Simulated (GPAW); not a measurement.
## BaS: optical spectrum from first principles

Wanted: where BaS starts to absorb, how strongly, and its refractive index.

Program: GPAW 26.7.0. Level of theory: DFT, PBE, plane-wave PAW (GPAW data sets), scalar-relativistic, RPA, optical limit. Results are calculated unless marked as measured.

### 1. The starting structure

It takes space group Fm-3m (No. 225, cubic). Conventional cell: a = 6.388 Å, b = 6.388 Å, c = 6.388 Å, α = 90.00°, β = 90.00°, γ = 90.00°. Nearest to Ba lie 6 S at 3.19 Å. S has 6 Ba at 3.19 Å nearest. Farther neighbours and most contacts between anions are not listed.

As a file:

```xyz
2
Lattice="0.0000 3.1938 3.1938 3.1938 0.0000 3.1938 3.1938 3.1938 0.0000" Properties=species:S:1:pos:R:3 pbc="T T T"
Ba    0.0000    0.0000    0.0000
S     3.1938    3.1938    3.1938
```

### 2. Dielectric function, RPA

Local fields let the induced charge screen the field inside the cell, which as a rule lowers ε, most along directions where the density is uneven.

df.py

```python
from gpaw.response.df import DielectricFunction

df = DielectricFunction('full.gpw', frequencies={'type': 'nonlinear', 'domega0': 0.03, 'omega2': 8},
                        ecut=50,
                        eta=0.15,
                        nbands=39,
                        txt='df.txt')
for direction in ['x']:
    df.get_dielectric_function(xc='RPA', direction=direction, filename=f'df_{direction}.csv')
```

Command:

```sh
> OMP_NUM_THREADS=1 python df.py
```

Numbers of over 12 decimals in the logs are rounded to 6 here.

What it wrote:

```text
Using integrator: PointIntegrator
NonLinearFrequencyDescriptor(from 0.000 to 57.067 eV, 482 points)
Nonperiodic BCs:  [False False False]
Using integrator: PointIntegrator
NonLinearFrequencyDescriptor(from 0.000 to 57.067 eV, 482 points)
Nonperiodic BCs:  [False False False]

Calculating chi0 body with:
    Ground state adapter containing:
    Number of spins: 1
    Number of kpoints: 729
    Number of irreducible kpoints: 35
    Number of completely occupied states: 8
    Number of partially occupied states: 8

    Linear response parametrization:
    q_c: [0.0, 0.0, 0.0]
    Number of frequency points: 482
    Planewave cutoff: 50.0
    Number of bands: 39
    Number of planewaves: 59
    Broadening (eta): 0.15

Integrating chi0 body.

Symmetries of q_c:
    Direct symmetries (Uq -> q): 48
    Indirect symmetries (TUq -> q): 0
In total 48 allowed symmetries.

35 groups of equivalent kpoints. 95.198903% reduction.

Integral kind: spectral function

Calculating chi0 optical extensions with:
    Ground state adapter containing:
    Number of spins: 1
    Number of kpoints: 729
    Number of irreducible kpoints: 35
    Number of completely occupied states: 8
    Number of partially occupied states: 8

    Linear response parametrization:
    Number of frequency points: 482
    Planewave cutoff: 50.0
    Number of bands: 39
    Number of planewaves: 59
    Broadening (eta): 0.15
Integrating chi0 head and wings.

Symmetries of q_c:
    Direct symmetries (Uq -> q): 48
    Indirect symmetries (TUq -> q): 0
In total 48 allowed symmetries.

35 groups of equivalent kpoints. 95.198903% reduction.

Integral kind: spectral function wings
```

The job ended after 9.8 s (1 thread of Arm Neoverse V1, shared host; peak memory 0.3 GiB).

Read-outs, printed or worked out from the files:

```
electronic dielectric constant ε∞, mean over x, y and z (by symmetry where fewer were run) : 4.493
main peak of Im epsilon, first axis                                                        : 6.832 eV
centre of weight of the strongest loss peak in the window                                  : 11.12 eV
```

Values under the direct gap are tails of Lorentzian lines. The Im ε, E ∥ x by photon energy; read off at these points:

| photon energy (eV) | Im ε, E ∥ x |
| --- | --- |
| 0.00 | 0 |
| 0.50 | 0.0198 |
| 1.00 | 0.0447 |
| 1.50 | 0.0867 |
| 2.00 | 0.224 |
| 2.50 | 0.815 |
| 3.00 | 1.33 |
| 3.50 | 1.61 |
| 4.00 | 2.60 |
| 4.50 | 2.98 |
| 5.00 | 3.80 |
| 5.50 | 5.19 |
| 6.00 | 5.50 |
| 6.50 | 5.73 |
| 6.82 | 6.41 |
| 7.00 | 5.41 |
| 7.50 | 5.11 |
| 8.00 | 3.29 |
| 8.50 | 2.59 |
| 9.00 | 1.57 |
| 9.35 | 2.04 |
| 9.50 | 1.53 |
| 10.00 | 1.14 |
| 10.50 | 1.23 |
| 11.00 | 0.971 |
| 11.50 | 0.808 |
| 12.00 | 0.698 |
| 12.50 | 0.647 |
| 13.00 | 0.591 |
| 13.50 | 0.585 |

Table of Re ε, E ∥ x by photon energy:

| photon energy (eV) | Re ε, E ∥ x |
| --- | --- |
| 0.0 | 4.49 |
| 0.5 | 4.53 |
| 1.0 | 4.63 |
| 1.5 | 4.84 |
| 2.0 | 5.26 |
| 2.5 | 5.71 |
| 3.0 | 5.35 |
| 3.5 | 5.62 |
| 4.0 | 5.50 |
| 4.5 | 5.34 |
| 5.0 | 5.37 |
| 5.5 | 4.59 |
| 6.0 | 4.09 |
| 6.5 | 2.19 |
| 7.0 | 0.130 |
| 7.5 | -0.322 |
| 8.0 | -1.06 |
| 8.5 | -1.01 |
| 9.0 | -0.528 |
| 9.5 | -0.574 |
| 10.0 | -0.136 |
| 10.5 | 0.127 |
| 11.0 | 0.235 |
| 11.5 | 0.398 |
| 12.0 | 0.439 |
| 12.5 | 0.688 |
| 13.0 | 0.952 |
| 13.5 | 1.19 |

The reflectivity at normal incidence, E ∥ x has structure finer than the step of the table below, so its rows give means over 0.5 eV, whole bins alone (the curve runs from 0 to 14.0 eV). Peaks (eV: height): 7.91: 35.7, 9.48: 29.1.

Table of reflectivity at normal incidence, E ∥ x by photon energy; means over each step:

| photon energy (eV) | reflectivity at normal incidence, E ∥ x (%) |
| --- | --- |
| 0.5 | 13.0 |
| 1.0 | 13.4 |
| 1.5 | 14.1 |
| 2.0 | 15.5 |
| 2.5 | 17.0 |
| 3.0 | 17.0 |
| 3.5 | 17.7 |
| 4.0 | 18.8 |
| 4.5 | 19.5 |
| 5.0 | 21.7 |
| 5.5 | 23.9 |
| 6.0 | 25.3 |
| 6.5 | 27.7 |
| 7.0 | 30.6 |
| 7.5 | 32.4 |
| 8.0 | 34.1 |
| 8.5 | 33.4 |
| 9.0 | 26.0 |
| 9.5 | 25.3 |
| 10.0 | 18.3 |
| 10.5 | 14.2 |
| 11.0 | 12.2 |
| 11.5 | 8.65 |
| 12.0 | 6.41 |
| 12.5 | 3.40 |
| 13.0 | 2.03 |
| 13.5 | 1.98 |

The loss function −Im 1/ε at q → 0, E ∥ x has structure finer than the step of the table below, so its rows give means over 0.5 eV, whole bins alone (the curve runs from 0 to 14.0 eV). Peaks (eV: height): 9.09: 0.649, 10.10: 0.968, 11.40: 1.03.

Values under the direct gap are tails of Lorentzian lines. Loss function −Im 1/ε at q → 0, E ∥ x against energy loss; means over each step:

energy loss (eV), loss function −Im 1/ε at q → 0, E ∥ x and a bar:
```
      0.5       0.00 
      1.0       0.00 
      1.5       0.00 
      2.0       0.01 
      2.5       0.03 #
      3.0       0.05 #
      3.5       0.05 ##
      4.0       0.07 ##
      4.5       0.08 ##
      5.0       0.09 ###
      5.5       0.11 ###
      6.0       0.12 ####
      6.5       0.15 #####
      7.0       0.18 #####
      7.5       0.20 ######
      8.0       0.27 ########
      8.5       0.35 ###########
      9.0       0.54 #################
      9.5       0.60 ##################
     10.0       0.85 ##########################
     10.5       0.83 #########################
     11.0       0.97 ##############################
     11.5       0.98 ##############################
     12.0       0.95 #############################
     12.5       0.71 ######################
     13.0       0.49 ###############
     13.5       0.35 ###########
```

Values under the direct gap are tails of Lorentzian lines. The Im ε, E ∥ x by photon energy; read off at these points:

| photon energy (eV) | without local fields | with local fields |
| --- | --- | --- |
| 0.00 | 0 | 0 |
| 0.50 | 0.0257 | 0.0198 |
| 1.00 | 0.0583 | 0.0447 |
| 1.50 | 0.114 | 0.0867 |
| 2.00 | 0.296 | 0.224 |
| 2.50 | 1.11 | 0.815 |
| 3.00 | 1.85 | 1.33 |
| 3.50 | 2.22 | 1.61 |
| 4.00 | 3.39 | 2.60 |
| 4.50 | 3.78 | 2.98 |
| 5.00 | 5.02 | 3.80 |
| 5.50 | 6.56 | 5.19 |
| 6.00 | 7.15 | 5.50 |
| 6.12 | 7.52 | 5.99 |
| 6.50 | 6.80 | 5.73 |
| 6.82 | 7.21 | 6.41 |
| 7.00 | 5.77 | 5.41 |
| 7.50 | 5.47 | 5.11 |
| 8.00 | 3.48 | 3.29 |
| 8.50 | 2.54 | 2.59 |
| 9.00 | 1.62 | 1.57 |
| 9.50 | 1.43 | 1.53 |
| 10.00 | 1.31 | 1.14 |
| 10.50 | 1.61 | 1.23 |
| 11.00 | 1.42 | 0.971 |
| 11.50 | 1.23 | 0.808 |
| 12.00 | 0.971 | 0.698 |
| 12.50 | 0.992 | 0.647 |
| 13.00 | 1.26 | 0.591 |
| 13.50 | 1.54 | 0.585 |

From ε follow the optical constants at some laser and lamp lines:

| wavelength (nm) | n | k | R (%) | 1/α |
| --- | --- | --- | --- | --- |
| 800 | 2.21 | 0.021 | 14.2 | 3.0 µm |
| 450 | 2.37 | 0.306 | 17.3 | 117 nm |
| 405 | 2.36 | 0.290 | 17.0 | 111 nm |
| 365 | 2.33 | 0.328 | 16.8 | 89 nm |
| 308 | 2.40 | 0.550 | 19.1 | 45 nm |
| 248 | 2.44 | 0.777 | 21.6 | 25 nm |
| 193 | 2.06 | 1.405 | 27.3 | 11 nm |

Below the direct gap, k and the depth come from the tails of the Lorentzian lines, not from transitions.

Rows near the edge hang on the gap, which this functional as a rule makes too small, and phonon-assisted absorption is left out.

### 3. Results

* electronic dielectric constant ε∞, mean over x, y and z (by symmetry where fewer were run) (RPA): 4.49
* main peak of Im epsilon, first axis: 6.83 eV
* centre of weight of the strongest loss peak in the window, first axis: 11.1 eV

What this shows: At this level (PBE, RPA) BaS has ε∞ = 4.49 and n = 2.14 at 1550 nm, and Im ε peaks at 6.8 eV. Local fields change the static value along x from 5.29 to 4.49 (-15 %). Distinct maxima of Im ε, read by a parabola through the highest points, lie at 5.55 eV (5.3), 6.23 eV (6.1), 6.83 eV (6.4) and 9.32 eV (2.1). Excitons and phonon-assisted transitions are missing; PBE gaps are as a rule too small, which pulls the onset down and ε∞ up. Spin-orbit coupling is left out although heavy atoms are present. The sum runs over mesh points, so small or evenly spaced maxima can still be ripples of the mesh.

[Machine, clock and banner lines and Python warnings are left out of the logs.]

[Logs are printed without paths, hosts, clocks, repeated set-up lines and the standing remarks that a program may print on its own settings, such as how far it seeks lower states.]

[Hosts, paths, dates, database ids (printed as entryN), source tags and the programs' standing remarks are cut or masked in the printed files.]
